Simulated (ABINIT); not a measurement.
# Beyond one shot: GaAs (F-43m)

Wanted: G0W0 and self-consistent gaps of GaAs (F-43m), with the cost of the cycles.

Method: PBE and many-body steps on it, plane waves, in ABINIT 10.8.3.

**What was measured.**

- Gap 1.51 eV: band-edge emission energy from PL (direct gap at Gamma); photoluminescence, 633 nm excitation; 77 K; bulk crystal (MBE GaAs matrix around a thin InAs wetting layer on semi-insulating GaAs (100)) (“Photoluminescence of InAs/GaAs quantum dots under direct two-photon excitation”, 2020, pmc:7331710).

- Gap 1.42 eV: band-edge photoluminescence emission energy of the GaAs substrate; time-integrated photoluminescence; 300 K; bulk crystal ((001) GaAs substrate beneath GaBiAs epilayers) (“Investigation of the anisotropic electron g factor as a probe of the electronic structure of GaBixAs1-x/GaAs epilayers”, 2014, arxiv:1409.8467).

- Gap 1.418 ± 0.005 eV: direct gap E0 at Gamma from PR; modulated photoreflectance, low-field lineshape fit; 300 K; bulk crystal (semi-insulating GaAs(001) reference substrate) (“Evidence of valence band perturbations in GaAsN/GaAs(001): A combined variable-angle spectroscopic ellipsometry and modulated photoreflectance investigation”, 2008, arxiv:0805.2212).

- Gap 1.412 ± 0.01 eV: direct gap E0 at Gamma from ellipsometry; variable-angle spectroscopic ellipsometry, parametric critical-point fit; 300 K; bulk crystal (semi-insulating GaAs(001) reference substrate with native oxide) (“Evidence of valence band perturbations in GaAsN/GaAs(001): A combined variable-angle spectroscopic ellipsometry and modulated photoreflectance investigation”, 2008, arxiv:0805.2212).

Most raw output is cut from this account.

## (1) The structure

It takes space group F-43m (No. 216, cubic). The conventional cell has a = 5.654 Å, b = 5.654 Å, c = 5.654 Å, α = 90.00°, β = 90.00°, γ = 90.00°. Nearest to Ga lie 4 As at 2.45 Å. As has 4 Ga at 2.45 Å nearest. Farther neighbours are not listed.

The cell and positions come from the Crystallography Open Database and are kept as given unless a step says otherwise.

## (2) Empty states on the mesh, 4×4×4 mesh, 103 bands

This step: ABINIT 10.8.3; DFT, PBE, plane waves, norm-conserving pseudopotentials.

The sums over transitions need many empty states on a uniform mesh; this step solves for them.

run.abi

```
acell 3*1.0 Angstrom
rprim 
  0.000000000000 2.826850000000 2.826850000000
  2.826850000000 0.000000000000 2.826850000000
  2.826850000000 2.826850000000 -0.000000000000
ntypat 2
znucl 31 33
natom 2
typat 1 2
xred 
  0.000000000000 0.000000000000 0.000000000000
  0.250000000000 0.250000000000 0.250000000000
pp_dirpath "pseudos"
pseudos "Ga.upf, As.upf"
ecut 45
ngkpt 4 4 4
nshiftk 1
shiftk 0 0 0
kptopt 1
chksymbreak 0
iscf -2
irdden 1
istwfk *1
nband 103
nbdbuf 8
tolwfr 1e-09
nstep 60
prtvol 0
indata_prefix "in"
outdata_prefix "out"
tmpdata_prefix "tmp"
```

On the command line:

```
> OMP_NUM_THREADS=1 mpirun -n 8 abinit run.abi > log
```

Wall time 28 s (8 MPI ranks of Intel Xeon Platinum 8259CL at 2.50GHz (Skylake/Cascade Lake), shared host); peak memory 0.67 GiB.

Numbers from this step:

```yaml
gap: 0.5078 eV
k_of_the_valence_top: 0, 0, 0
k_of_the_conduction_bottom: 0, 0, 0
least_direct_gap: 0.5078 eV
k_points_computed: 8
lowest_point_of_the_top_converged_band_above_the_valence_top: 70.7099 eV
```

On this mesh the gap is 0.508 eV.

The density comes from a self-consistent run that is not shown.

## (3) Screening, 4×4×4 mesh, 95 bands, screening to 136.1 eV

The RPA dielectric matrix is built and inverted for each q.

This step: RPA screening on PBE, plane waves, norm-conserving pseudopotentials.

run.abi, as its differences from that of step 2:

```diff
@@ -20,10 +20,11 @@
 chksymbreak 0
-iscf -2
-irdden 1
 istwfk *1
-nband 103
-nbdbuf 8
-tolwfr 1e-09
-nstep 60
-prtvol 0
+occopt 1
+irdwfk 1
+optdriver 3
+nband 95
+ecuteps 5
+inclvkb 2
+awtr 1
+symchi 1
 indata_prefix "in"
```

Wall time 52 s (8 MPI ranks); peak memory 1.9 GiB; 6.9 min of CPU time.

This step gave:

* ε∞ with local fields, on this mesh, along the program's q direction: 140.4
* the same without local fields: 149.6
* plasma frequency: 36.65 eV
* plane waves in the screening matrix: 169

Local fields lower ε∞ by 6 %. The value itself is an artefact of the mesh, where one narrow direct gap carries too much weight.

## (4) G0W0

The self-energy is evaluated for the states that the input lists, and the levels follow from it, in one-shot runs by the linearised quasiparticle equation.

This step: G0W0 on PBE, plane waves, norm-conserving pseudopotentials.

run.abi, as its differences from that of step 3:

```diff
@@ -23,8 +23,15 @@
 irdwfk 1
-optdriver 3
+optdriver 4
 nband 95
+gwcalctyp 0
+ecutsigx 45
+symsigma 1
+nkptgw 1
+kptgw 
+  0.0000000000 0.0000000000 0.0000000000
+bdgw 
+  20 26
 ecuteps 5
-inclvkb 2
-awtr 1
-symchi 1
+irdscr 1
+ppmodel 1
 indata_prefix "in"
```

The job ended after 12 s (8 MPI ranks; peak memory 1.2 GiB).

This step gave:

| Property | Result |
| --- | --- |
| G0W0 gap on the points computed | 1.150 eV |
| starting gap on the mesh | 0.5078 eV |
| k of the valence top | 0, 0, 0 |
| k of the conduction bottom | 0, 0, 0 |
| Z at the valence top | 0.798 |
| Z at the conduction bottom | 0.802 |
| least direct G0W0 gap on the computed points | 1.150 eV |

The gap on the mesh goes from 0.51 eV to 1.15 eV, a correction of +0.64 eV.

## (5) QSGW, cycle 1

This step: QSGW on PBE, plane waves, norm-conserving pseudopotentials.

run.abi, as its differences from that of step 4:

```diff
@@ -25,10 +25,24 @@
 nband 95
-gwcalctyp 0
+gwcalctyp 28
 ecutsigx 45
-symsigma 1
-nkptgw 1
+symsigma 0
+nkptgw 8
 kptgw 
   0.0000000000 0.0000000000 0.0000000000
+  0.2500000000 0.0000000000 0.0000000000
+  0.5000000000 0.0000000000 0.0000000000
+  0.2500000000 0.2500000000 0.0000000000
+  0.5000000000 0.2500000000 0.0000000000
+  -0.2500000000 0.2500000000 0.0000000000
+  0.5000000000 0.5000000000 0.0000000000
+  -0.2500000000 0.5000000000 0.2500000000
 bdgw 
-  20 26
+  20 32
+  20 32
+  20 32
+  20 32
+  20 32
+  20 32
+  20 32
+  20 32
 ecuteps 5
@@ -36,2 +50,3 @@
 ppmodel 1
+rhoqpmix 0.3
 indata_prefix "in"
```

It took 2.8 min on 8 MPI ranks; peak memory 2.6 GiB; 22 min of CPU time.

Numbers from this step:

| Property | Result |
| --- | --- |
| quasiparticle gap on the mesh | 1.297 eV |
| gap of the density functional on the mesh | 0.5078 eV |
| k of the valence top | 0, 0, 0 |
| k of the conduction bottom | 0, 0, 0 |
| Z at the valence top | 1 |
| Z at the conduction bottom | 1 |
| least direct quasiparticle gap on the computed points | 1.297 eV |

Against G0W0 in ABINIT (4×4×4 mesh, 95 bands, screening to 136.1 eV, Godby-Needs plasmon pole), the gap moves by +0.147 eV.

## (6) Screening, 4×4×4 mesh, 95 bands, screening to 136.1 eV

This step: RPA screening on PBE, plane waves, norm-conserving pseudopotentials.

run.abi

```
acell 3*1.0 Angstrom
rprim 
  0.000000000000 2.826850000000 2.826850000000
  2.826850000000 0.000000000000 2.826850000000
  2.826850000000 2.826850000000 -0.000000000000
ntypat 2
znucl 31 33
natom 2
typat 1 2
xred 
  0.000000000000 0.000000000000 0.000000000000
  0.250000000000 0.250000000000 0.250000000000
pp_dirpath "pseudos"
pseudos "Ga.upf, As.upf"
ecut 45
ngkpt 4 4 4
nshiftk 1
shiftk 0 0 0
kptopt 1
chksymbreak 0
istwfk *1
occopt 1
irdwfk 1
optdriver 3
nband 95
ecuteps 5
inclvkb 2
awtr 1
symchi 1
gwcalctyp 28
mbpt_sciss 0.705 eV
nqptdm 1
qptdm 
  0 0 0
indata_prefix "in"
outdata_prefix "out"
tmpdata_prefix "tmp"
```

The job ended after 9 s (8 MPI ranks; peak memory 1.4 GiB).

Numbers from this step:

* ε∞ with local fields, on this mesh, along the program's q direction: 69.35
* the same without local fields: 72.26
* plasma frequency: 36.65 eV
* plane waves in the screening matrix: 169

This screening uses the functional's bands under a rigid shift, the mean opening of the cycle before.

## (7) Screening, 4×4×4 mesh, 95 bands, screening to 136.1 eV

This step: RPA screening on PBE from quasiparticle energies and orbitals, plane waves, norm-conserving pseudopotentials.

run.abi, as its differences from that of step 6:

```diff
@@ -29,7 +29,13 @@
 symchi 1
+irdqps 1
 gwcalctyp 28
-mbpt_sciss 0.705 eV
-nqptdm 1
+nqptdm 7
 qptdm 
-  0 0 0
+  0.2500000000 0.0000000000 0.0000000000
+  0.5000000000 0.0000000000 0.0000000000
+  0.2500000000 0.2500000000 0.0000000000
+  0.5000000000 0.2500000000 0.0000000000
+  -0.2500000000 0.2500000000 0.0000000000
+  0.5000000000 0.5000000000 0.0000000000
+  -0.2500000000 0.5000000000 0.2500000000
 indata_prefix "in"
```

mrgscr.stdin

```
2
merged
q0_SCR
out_SCR
1
```

On the command line:

```
> OMP_NUM_THREADS=1 mpirun -n 8 abinit run.abi > log; mrgscr < mrgscr.stdin
```

The job ended after 38 s (8 MPI ranks; peak memory 1.8 GiB; 5.1 min of CPU time).

This step gave:

| Item | Value |
| --- | --- |
| plasma frequency | 36.65 eV |
| plane waves in the screening matrix | 169 |

This screening reads the quasiparticle levels of the cycle before.

## (8) QSGW, cycle 2

The corrected levels of the last cycle go back in.

This step: QSGW on PBE, plane waves, norm-conserving pseudopotentials.

run.abi, as its differences from that of step 7:

```diff
@@ -23,12 +23,10 @@
 irdwfk 1
-optdriver 3
+optdriver 4
 nband 95
-ecuteps 5
-inclvkb 2
-awtr 1
-symchi 1
-irdqps 1
 gwcalctyp 28
-nqptdm 7
-qptdm 
+ecutsigx 45
+symsigma 0
+nkptgw 8
+kptgw 
+  0.0000000000 0.0000000000 0.0000000000
   0.2500000000 0.0000000000 0.0000000000
@@ -40,2 +38,16 @@
   -0.2500000000 0.5000000000 0.2500000000
+bdgw 
+  20 32
+  20 32
+  20 32
+  20 32
+  20 32
+  20 32
+  20 32
+  20 32
+ecuteps 5
+irdscr 1
+ppmodel 1
+irdqps 1
+rhoqpmix 0.3
 indata_prefix "in"
```

On the command line:

```
> OMP_NUM_THREADS=1 mpirun -n 8 abinit run.abi > log
```

Wall time 3.2 min (8 MPI ranks); peak memory 2.6 GiB; 25 min of CPU time.

This step gave:

```yaml
quasiparticle_gap_on_the_mesh: 1.316 eV
gap_of_the_density_functional_on_the_mesh: 0.5078 eV
k_of_the_valence_top: 0, 0, 0
k_of_the_conduction_bottom: 0, 0, 0
least_direct_quasiparticle_gap_on_the_computed_points: 1.316 eV
```

Against the cycle before, the gap moves by +0.019 eV.

## (9) Screening, 4×4×4 mesh, 95 bands, screening to 136.1 eV

This step: RPA screening on PBE, plane waves, norm-conserving pseudopotentials.

run.abi

```
acell 3*1.0 Angstrom
rprim 
  0.000000000000 2.826850000000 2.826850000000
  2.826850000000 0.000000000000 2.826850000000
  2.826850000000 2.826850000000 -0.000000000000
ntypat 2
znucl 31 33
natom 2
typat 1 2
xred 
  0.000000000000 0.000000000000 0.000000000000
  0.250000000000 0.250000000000 0.250000000000
pp_dirpath "pseudos"
pseudos "Ga.upf, As.upf"
ecut 45
ngkpt 4 4 4
nshiftk 1
shiftk 0 0 0
kptopt 1
chksymbreak 0
istwfk *1
occopt 1
irdwfk 1
optdriver 3
nband 95
ecuteps 5
inclvkb 2
awtr 1
symchi 1
gwcalctyp 28
mbpt_sciss 0.731 eV
nqptdm 1
qptdm 
  0 0 0
indata_prefix "in"
outdata_prefix "out"
tmpdata_prefix "tmp"
```

Wall time 15 s (8 MPI ranks); peak memory 1.8 GiB.

This step gave:

- ε∞ with local fields, on this mesh, along the program's q direction: 68.19
- the same without local fields: 71.03
- plasma frequency: 36.65 eV
- plane waves in the screening matrix: 169

This screening uses the functional's bands under a rigid shift, the mean opening of the cycle before.

## (10) Screening, 4×4×4 mesh, 95 bands, screening to 136.1 eV

This step: RPA screening on PBE from quasiparticle energies and orbitals, plane waves, norm-conserving pseudopotentials.

run.abi, as its differences from that of step 9:

```diff
@@ -29,7 +29,13 @@
 symchi 1
+irdqps 1
 gwcalctyp 28
-mbpt_sciss 0.731 eV
-nqptdm 1
+nqptdm 7
 qptdm 
-  0 0 0
+  0.2500000000 0.0000000000 0.0000000000
+  0.5000000000 0.0000000000 0.0000000000
+  0.2500000000 0.2500000000 0.0000000000
+  0.5000000000 0.2500000000 0.0000000000
+  -0.2500000000 0.2500000000 0.0000000000
+  0.5000000000 0.5000000000 0.0000000000
+  -0.2500000000 0.5000000000 0.2500000000
 indata_prefix "in"
```

mrgscr.stdin is that of step 7.

On the command line:

```
> OMP_NUM_THREADS=1 mpirun -n 8 abinit run.abi > log; mrgscr < mrgscr.stdin
```

The job ended after 45 s (8 MPI ranks; peak memory 1.8 GiB).

Numbers from this step:

- plasma frequency: 36.65 eV
- plane waves in the screening matrix: 169

This screening reads the quasiparticle levels of the cycle before.

## (11) QSGW, cycle 3

This step: QSGW on PBE, plane waves, norm-conserving pseudopotentials.

run.abi, as its differences from that of step 10:

```diff
@@ -23,12 +23,10 @@
 irdwfk 1
-optdriver 3
+optdriver 4
 nband 95
-ecuteps 5
-inclvkb 2
-awtr 1
-symchi 1
-irdqps 1
 gwcalctyp 28
-nqptdm 7
-qptdm 
+ecutsigx 45
+symsigma 0
+nkptgw 8
+kptgw 
+  0.0000000000 0.0000000000 0.0000000000
   0.2500000000 0.0000000000 0.0000000000
@@ -40,2 +38,16 @@
   -0.2500000000 0.5000000000 0.2500000000
+bdgw 
+  20 32
+  20 32
+  20 32
+  20 32
+  20 32
+  20 32
+  20 32
+  20 32
+ecuteps 5
+irdscr 1
+ppmodel 1
+irdqps 1
+rhoqpmix 0.3
 indata_prefix "in"
```

On the command line:

```
> OMP_NUM_THREADS=1 mpirun -n 8 abinit run.abi > log
```

Run time: 2.7 min. Hardware: 8 MPI ranks; peak memory 2.6 GiB; 22 min of CPU time.

This step gave:

```
quasiparticle gap on the mesh                         : 1.331 eV
gap of the density functional on the mesh             : 0.5078 eV
k of the valence top                                  : 0, 0, 0
k of the conduction bottom                            : 0, 0, 0
least direct quasiparticle gap on the computed points : 1.331 eV
```

Against the cycle before, the gap moves by +0.015 eV.

## (12) Screening, 4×4×4 mesh, 95 bands, screening to 136.1 eV

This step: RPA screening on PBE, plane waves, norm-conserving pseudopotentials.

run.abi

```
acell 3*1.0 Angstrom
rprim 
  0.000000000000 2.826850000000 2.826850000000
  2.826850000000 0.000000000000 2.826850000000
  2.826850000000 2.826850000000 -0.000000000000
ntypat 2
znucl 31 33
natom 2
typat 1 2
xred 
  0.000000000000 0.000000000000 0.000000000000
  0.250000000000 0.250000000000 0.250000000000
pp_dirpath "pseudos"
pseudos "Ga.upf, As.upf"
ecut 45
ngkpt 4 4 4
nshiftk 1
shiftk 0 0 0
kptopt 1
chksymbreak 0
istwfk *1
occopt 1
irdwfk 1
optdriver 3
nband 95
ecuteps 5
inclvkb 2
awtr 1
symchi 1
gwcalctyp 28
mbpt_sciss 0.753 eV
nqptdm 1
qptdm 
  0 0 0
indata_prefix "in"
outdata_prefix "out"
tmpdata_prefix "tmp"
```

Wall time 13 s (8 MPI ranks); peak memory 1.9 GiB.

Numbers from this step:

```
ε∞ with local fields, on this mesh, along the program's q direction : 67.24
the same without local fields                                       : 70.02
plasma frequency                                                    : 36.65 eV
plane waves in the screening matrix                                 : 169
```

This screening uses the functional's bands under a rigid shift, the mean opening of the cycle before.

## (13) Screening, 4×4×4 mesh, 95 bands, screening to 136.1 eV

This step: RPA screening on PBE from quasiparticle energies and orbitals, plane waves, norm-conserving pseudopotentials.

run.abi, as its differences from that of step 12:

```diff
@@ -29,7 +29,13 @@
 symchi 1
+irdqps 1
 gwcalctyp 28
-mbpt_sciss 0.753 eV
-nqptdm 1
+nqptdm 7
 qptdm 
-  0 0 0
+  0.2500000000 0.0000000000 0.0000000000
+  0.5000000000 0.0000000000 0.0000000000
+  0.2500000000 0.2500000000 0.0000000000
+  0.5000000000 0.2500000000 0.0000000000
+  -0.2500000000 0.2500000000 0.0000000000
+  0.5000000000 0.5000000000 0.0000000000
+  -0.2500000000 0.5000000000 0.2500000000
 indata_prefix "in"
```

mrgscr.stdin is that of step 10.

On the command line:

```
> OMP_NUM_THREADS=1 mpirun -n 8 abinit run.abi > log; mrgscr < mrgscr.stdin
```

Wall time 36 s (8 MPI ranks); peak memory 1.8 GiB; 4.7 min of CPU time.

This step gave:

| Item | Value |
| --- | --- |
| plasma frequency | 36.65 eV |
| plane waves in the screening matrix | 169 |

This screening reads the quasiparticle levels of the cycle before.

## (14) QSGW, cycle 4

This step: QSGW on PBE, plane waves, norm-conserving pseudopotentials.

run.abi, as its differences from that of step 13:

```diff
@@ -23,12 +23,10 @@
 irdwfk 1
-optdriver 3
+optdriver 4
 nband 95
-ecuteps 5
-inclvkb 2
-awtr 1
-symchi 1
-irdqps 1
 gwcalctyp 28
-nqptdm 7
-qptdm 
+ecutsigx 45
+symsigma 0
+nkptgw 8
+kptgw 
+  0.0000000000 0.0000000000 0.0000000000
   0.2500000000 0.0000000000 0.0000000000
@@ -40,2 +38,16 @@
   -0.2500000000 0.5000000000 0.2500000000
+bdgw 
+  20 32
+  20 32
+  20 32
+  20 32
+  20 32
+  20 32
+  20 32
+  20 32
+ecuteps 5
+irdscr 1
+ppmodel 1
+irdqps 1
+rhoqpmix 0.3
 indata_prefix "in"
```

On the command line:

```
> OMP_NUM_THREADS=1 mpirun -n 8 abinit run.abi > log
```

It took 2.7 min on 8 MPI ranks; peak memory 2.6 GiB; 21 min of CPU time.

This step gave:

* quasiparticle gap on the mesh: 1.335 eV
* gap of the density functional on the mesh: 0.5078 eV
* k of the valence top: 0, 0, 0
* k of the conduction bottom: 0, 0, 0
* least direct quasiparticle gap on the computed points: 1.335 eV

Against the cycle before, the gap moves by +0.004 eV.

(Continued in part 2 of 2.)

[Paths, hosts, dates, memory and timing lines, banners, echoed tables and standing remarks are left out of the program output.]

[Logs are printed without paths, hosts, clocks, repeated set-up lines and the standing remarks that a program may print on its own settings, such as how far it seeks lower states.]

[Runs of the session that timed out or met a known fault of the program may be left out.]

[Hosts, paths, dates, database ids (printed as entryN), source tags and the programs' standing remarks are cut or masked in the printed files.]

[G0W0 gaps are taken among the corrected bands and points alone; a level outside them can change the order at an edge.]

[Where the unnamed code stands beside ABINIT at settings called matched, ABINIT's density can come from a denser mesh and the files from another edition; pairs whose starting gaps differed by over 0.03 eV were left out, so agreement reads better than it is.]
